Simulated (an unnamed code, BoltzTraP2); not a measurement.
**How the level of theory moves the band edges of AlN**

Which level of theory is worth its cost for the band edges of AlN?

Main program and level: unnamed code; DFT LDA, scalar-relativistic, plane waves, PAW, in the first sound run; inputs show where later runs differ.

Most raw output is cut from this account.

The database entry behind the starting cell differs from later determinations by our own check (inner coordinate u about 0.002 short), so it need not match the best structure at ambient conditions.

### 1. Set-up

Symmetry: P6_3mc, No. 186, hexagonal system. The conventional cell has a = 3.113 Å, b = 3.113 Å, c = 4.981 Å, α = 90.00°, β = 90.00°, γ = 120.00°. Nearest to Al lie 4 N at 1.89 Å. Nearest to N lie 4 Al at 1.89 Å. Farther neighbours and most contacts between anions are not listed.

### 2. The cell as tabulated

The cell keeps its given size, so that the results do not carry the functional's error in volume. The ions relax in it.

input.yaml

```yaml
crystal:
  lattice:
    - [3.113, 0.0, 0.0]
    - [-1.5565, 2.695937, 0.0]
    - [0.0, 0.0, 4.981]
  atoms:
    - { symbol: Al, position: [0.333333, 0.666667, 0.0] }
    - { symbol: Al, position: [0.666667, 0.333333, 0.5] }
    - { symbol: "N", position: [0.333333, 0.666667, 0.38] }
    - { symbol: "N", position: [0.666667, 0.333333, 0.88] }
kpoints:
  mp_grid: { grid: [9, 9, 6] }
hamiltonian:
  xc: lda
scf:
  occupations: { method: gaussian, width: 0.02 }
output:
  forces: true
  stress: true
  eigenvalues: true
  populations: true
  write_density: true
  write_potential: true
  elf: true
  volumetric_format: npy
relax:
  adjacent_minimum: "off"
  f_tol: 0.001
  max_steps: 60
```

Started as:

```console
dft run input.yaml --threads 4 --pin off --max-ram 9216MiB --backend cpu --events-out ev --progress --plain --runs-dir out
```

Elapsed: 2.6 s, on 4 threads of Intel Xeon Platinum 8488C (Sapphire Rapids), shared host; peak memory 0.4 GiB; 8.6 s of CPU time.

Relaxation path:

```tsv
step	energy less that of the first step (eV)	largest force component (eV/Å)
1	0.0000	0.1166
2	-0.0005	0.0864
3	-0.0011	0.0020
4	-0.0011	0.0020
5	-0.0011	0.0000
```

Forces are held to the 12 operations that the run works with; a distortion that breaks them can't arise in this run.

Numbers from this step:

```
free energy                         : -1779.6998 eV
pressure                            : -4.690 GPa
energy per atom                     : -444.9249 eV
volume per atom                     : 10.45 Å³
VBM k                               : 0, 0, 0
CBM k                               : 0, 0, 0
gap on the ground-state mesh        : 4.211 eV
direct gap on the ground-state mesh : 4.211 eV
```

The relaxation ends 0.3 meV an atom lower, with a largest force component of 2.2e-5 eV/Å.

### 3. Effective masses

The curvature is taken from levels at small steps around each extremum, in 13 directions and at two step lengths.

input.yaml

```yaml
crystal:
  lattice:
    - [3.1129999527, 0.0, 0.0]
    - [-1.5564999763, 2.695937041, 0.0]
    - [0.0, 0.0, 4.981]
  atoms:
    - { symbol: Al, position: [0.3333333333, 0.6666666667, -0.0009330494] }
    - { symbol: Al, position: [0.6666666667, 0.3333333333, 0.4990669506] }
    - { symbol: "N", position: [0.3333333333, 0.6666666667, 0.3809330494] }
    - { symbol: "N", position: [0.6666666667, 0.3333333333, 0.8809330494] }
kpoints:
  mp_grid: { grid: [9, 9, 6] }
hamiltonian:
  xc: lda
scf:
  occupations: { method: gaussian, width: 0.01 }
  n_extra_bands: 10
output:
  eigenvalues: true
  eigenstates:
    kpoints:
      - [0.0, 0.0, 0.0]
      - [0.003963595, -0.001981797, 0.0]
      - [0.0, 0.003432574, 0.0]
      - [0.0, 0.0, 0.006342006]
      - [0.002802685, 0.001025854, 0.0]
      - [0.002802685, -0.003828538, 0.0]
      - [0.002802685, -0.001401342, 0.004484476]
      - [0.002802685, -0.001401342, -0.004484476]
      [... 204 more points cut here ...]
checkpoint:
  read: start.run
  write: ck
  compress: false
  write_wavefunctions: false
  write_every: 100000
```

Run time: 2.2 s. Hardware: 4 threads; peak memory 0.39 GiB.

Numbers from this step:

* gap: 4.211 eV
* least direct gap at the extrema: 4.211 eV

Principal masses from central differences at 0.008 and 0.03 1/Å; none where several bands meet, where no mass tensor could be fitted or where the gap at the point is too small for a parabola. Band extrema:

```tsv
band	point	k1	k2	k3	valleys in the zone	degeneracy	E - E_VBM (eV)	direct gap there (eV)	m1 (m_e)	m2 (m_e)	m3 (m_e)	DOS mass of one valley (m_e)	conductivity mass (m_e)	non-parabolicity (1/eV)
conduction	Γ	0	0	0	1	1	4.211	4.211	0.299	0.31	0.31	0.306	0.306	-
conduction	(0,-0.5,0.34)	0	-0.5	0.3353	6	1	4.849	5.936	0.4	0.441	0.816	0.524	0.501	-
conduction	K	0.3333	0.3333	0	2	1	4.916	7.321	0.394	0.641	0.642	0.545	0.53	-
valence	Γ	0	0	0	1	1	0	4.211	0.233	2.44	2.44	1.12	0.588	-
```

The refined gap is 4.211 eV, within a few meV of the value on the ground-state mesh.

### 4. Self-consistent run, PBE

This step: DFT PBE, scalar-relativistic, plane waves, PAW (unnamed code).

input.yaml, the sections that differ from step 3:

```yaml
hamiltonian:
  xc: pbe
scf:
  occupations: { method: gaussian, width: 0.01 }
output:
  forces: true
  stress: true
  eigenvalues: true
  populations: true
# crystal, kpoints: as in step 3
# checkpoint: removed
```

Elapsed: 0.63 s, on 4 threads; peak memory 0.39 GiB; 2 s of CPU time.

Numbers from this step:

* free energy: -1848.4991 eV
* pressure: 3.681 GPa
* energy per atom: -462.1248 eV
* gap on the ground-state mesh: 4.185 eV
* direct gap on the ground-state mesh: 4.185 eV

Between step 3 and this run (PBE and other band count) the value for the gap on the ground-state mesh moves from 4.21 eV to 4.18 eV.

### 5. Curvature at the band edges, PBE

The geometry of step 3 again, with the functional changed.

input.yaml, the sections that differ from step 4:

```yaml
scf:
  occupations: { method: gaussian, width: 0.01 }
  n_extra_bands: 10
output:
  eigenvalues: true
  eigenstates:
    kpoints:
      - [0.0, 0.0, 0.0]
      - [0.003963595, -0.001981797, 0.0]
      - [0.0, 0.003432574, 0.0]
      - [0.0, 0.0, 0.006342006]
      - [0.002802685, 0.001025854, 0.0]
      - [0.002802685, -0.003828538, 0.0]
      - [0.002802685, -0.001401342, 0.004484476]
      - [0.002802685, -0.001401342, -0.004484476]
      [... 204 more points cut here ...]
checkpoint:
  read: start.run
  write: ck
  compress: false
  write_wavefunctions: false
  write_every: 100000
# crystal, kpoints, hamiltonian: as in step 4
```

Total energies of two functionals don't compare.

The job ended after 2.1 s (4 threads; peak memory 0.39 GiB).

Numbers from this step:

```
free energy                     : -1848.4993 eV
gap                             : 4.185 eV
least direct gap at the extrema : 4.185 eV
```

Principal masses from central differences at 0.008 and 0.03 1/Å; none where several bands meet, where no mass tensor could be fitted or where the gap at the point is too small for a parabola. Band extrema:

```tsv
band	point	k1	k2	k3	valleys in the zone	degeneracy	E - E_VBM (eV)	direct gap there (eV)	m1 (m_e)	m2 (m_e)	m3 (m_e)	DOS mass of one valley (m_e)	conductivity mass (m_e)	non-parabolicity (1/eV)
conduction	Γ	0	0	0	1	1	4.185	4.185	0.291	0.303	0.303	0.299	0.298	-
conduction	(0,-0.5,0.34)	0	-0.5	0.3354	6	1	4.958	6.036	0.4	0.44	0.816	0.524	0.5	-
conduction	K	0.3333	0.3333	0	2	1	5.06	7.44	0.398	0.651	0.651	0.553	0.537	-
valence	Γ	0	0	0	1	1	0	4.185	0.236	3.05	3.05	1.3	0.614	-
```

The gap goes from 4.21 eV at the first level to 4.18 eV.

### 6. Ground state, PBEsol

The same cell under PBEsol, so that only the level of theory changes.

This step: DFT PBEsol, scalar-relativistic, plane waves, PAW (unnamed code).

input.yaml, the sections that differ from step 5:

```yaml
hamiltonian:
  xc: pbesol
scf:
  occupations: { method: gaussian, width: 0.01 }
output:
  forces: true
  stress: true
  eigenvalues: true
  populations: true
# crystal, kpoints: as in step 5
# checkpoint: removed
```

The job ended after 0.72 s (4 threads; peak memory 0.4 GiB).

This step gave:

- free energy: -1811.9166 eV
- pressure: 0.2070 GPa
- energy per atom: -452.9792 eV
- gap on the ground-state mesh: 4.105 eV
- direct gap on the ground-state mesh: 4.105 eV

Against step 4 (now PBEsol), the gap on the ground-state mesh goes from 4.18 to 4.10 eV and the pressure goes from 3.68 GPa to 0.207 GPa.

### 7. Effective masses, PBEsol

Against step 5, at the same geometry, the functional changes.

input.yaml, the sections that differ from step 6:

```yaml
scf:
  occupations: { method: gaussian, width: 0.01 }
  n_extra_bands: 10
output:
  eigenvalues: true
  eigenstates:
    kpoints:
      - [0.0, 0.0, 0.0]
      - [0.003963595, -0.001981797, 0.0]
      - [0.0, 0.003432574, 0.0]
      - [0.0, 0.0, 0.006342006]
      - [0.002802685, 0.001025854, 0.0]
      - [0.002802685, -0.003828538, 0.0]
      - [0.002802685, -0.001401342, 0.004484476]
      - [0.002802685, -0.001401342, -0.004484476]
      [... 204 more points cut here ...]
checkpoint:
  read: start.run
  write: ck
  compress: false
  write_wavefunctions: false
  write_every: 100000
# crystal, kpoints, hamiltonian: as in step 6
```

Wall time 2.2 s (4 threads); peak memory 0.38 GiB; 7.8 s of CPU time.

This step gave:

```yaml
free_energy: -1811.9167 eV
gap: 4.105 eV
least_direct_gap_at_the_extrema: 4.105 eV
```

Principal masses from central differences at 0.008 and 0.03 1/Å; none where several bands meet, where no mass tensor could be fitted or where the gap at the point is too small for a parabola. Band extrema:

```tsv
band	point	k1	k2	k3	valleys in the zone	degeneracy	E - E_VBM (eV)	direct gap there (eV)	m1 (m_e)	m2 (m_e)	m3 (m_e)	DOS mass of one valley (m_e)	conductivity mass (m_e)	non-parabolicity (1/eV)
conduction	Γ	0	0	0	1	1	4.105	4.105	0.288	0.299	0.299	0.295	0.295	-
conduction	(0,-0.5,0.34)	0	-0.5	0.3355	6	1	4.824	5.915	0.394	0.436	0.813	0.519	0.495	-
conduction	K	0.3333	0.3333	0	2	1	4.896	7.305	0.391	0.635	0.635	0.54	0.526	-
valence	Γ	0	0	0	1	1	0	4.105	0.23	2.74	2.74	1.2	0.592	-
```

The gap goes from 4.21 eV at the first level to 4.10 eV.

### 8. Self-consistent run, r2SCAN

The same cell under r2SCAN, with the cutoff that its files recommend.

This step: DFT r2SCAN, scalar-relativistic, plane waves, PAW (unnamed code).

input.yaml, the sections that differ from step 7:

```yaml
hamiltonian:
  xc: r2scan
scf:
  occupations: { method: gaussian, width: 0.01 }
output:
  forces: true
  stress: true
  eigenvalues: true
  populations: true
# crystal, kpoints: as in step 7
# checkpoint: removed
```

It took 1.4 s on 4 threads; peak memory 0.48 GiB.

Numbers from this step:

* free energy: -1856.9697 eV
* pressure: -0.9665 GPa
* energy per atom: -464.2424 eV
* gap on the ground-state mesh: 4.830 eV
* direct gap on the ground-state mesh: 4.830 eV

Against step 6 (now r2SCAN and cutoff 500 eV), the gap on the ground-state mesh goes from 4.10 to 4.83 eV. The first move goes the expected way: in the generalised Kohn-Sham scheme the meta-GGA's τ-dependent potential widens gaps.

### 9. Effective masses, r2SCAN

Against step 7, at the same geometry, the functional and the cutoff change.

input.yaml, the sections that differ from step 8:

```yaml
scf:
  occupations: { method: gaussian, width: 0.01 }
  n_extra_bands: 10
output:
  eigenvalues: true
  eigenstates:
    kpoints:
      - [0.0, 0.0, 0.0]
      - [0.003963595, -0.001981797, 0.0]
      - [0.0, 0.003432574, 0.0]
      - [0.0, 0.0, 0.006342006]
      - [0.002802685, 0.001025854, 0.0]
      - [0.002802685, -0.003828538, 0.0]
      - [0.002802685, -0.001401342, 0.004484476]
      - [0.002802685, -0.001401342, -0.004484476]
      [... 204 more points cut here ...]
checkpoint:
  read: start.run
  write: ck
  compress: false
  write_wavefunctions: false
  write_every: 100000
# crystal, kpoints, hamiltonian: as in step 8
```

The cutoff isn't typed and follows the default for these files.

It took 3.4 s on 4 threads; peak memory 0.48 GiB.

This step gave:

```
gap                             : 4.83 eV
least direct gap at the extrema : 4.83 eV
```

Principal masses from central differences at 0.008 and 0.03 1/Å; none where several bands meet, where no mass tensor could be fitted or where the gap at the point is too small for a parabola. Band extrema:

```tsv
band	point	k1	k2	k3	valleys in the zone	degeneracy	E - E_VBM (eV)	direct gap there (eV)	m1 (m_e)	m2 (m_e)	m3 (m_e)	DOS mass of one valley (m_e)	conductivity mass (m_e)	non-parabolicity (1/eV)
conduction	Γ	0	0	0	1	1	4.83	4.83	0.296	0.307	0.307	0.304	0.304	-
conduction	(0,-0.5,0.33)	0	-0.5	0.3333	6	1	5.618	6.724	0.404	0.445	0.796	0.523	0.502	-
conduction	K	0.3333	0.3333	0	2	1	5.692	8.102	0.393	0.646	0.646	0.547	0.531	-
valence	Γ	0	0	0	1	1	0	4.83	0.252	4.44	4.44	1.7	0.678	-
```

The gap goes from 4.21 eV at the first level to 4.83 eV.

### 10. Ground state, LDA with spin–orbit coupling

This step: DFT LDA, spin-orbit coupling, plane waves, PAW (unnamed code).

input.yaml, the sections that differ from step 9:

```yaml
hamiltonian:
  xc: lda
  pseudopotentials: { kind: paw_fr }
scf:
  occupations: { method: gaussian, width: 0.01 }
output:
  forces: true
  stress: true
  eigenvalues: true
  populations: true
magnetization:
  noncollinear: true
  spin_orbit: true
# crystal, kpoints: as in step 9
# checkpoint: removed
```

The job ended after 2.3 s (4 threads; peak memory 0.5 GiB; 8.3 s of CPU time).

Numbers from this step:

* free energy: -1779.7035 eV
* pressure: -4.690 GPa
* energy per atom: -444.9259 eV
* gap on the ground-state mesh: 4.211 eV
* direct gap on the ground-state mesh: 4.211 eV

Between step 4 and this run (LDA spin-orbit) the value for the gap on the ground-state mesh moves from 4.18 eV to 4.21 eV.

[end of part 1 of 2]

[Launcher and loader lines and one remark on files are left out of these logs.]

[Logs are printed without paths, hosts, clocks, repeated set-up lines and the standing remarks that a program may print on its own settings, such as how far it seeks lower states.]

[Hosts, paths, dates, database ids (printed as entryN), source tags and the programs' standing remarks are cut or masked in the printed files.]
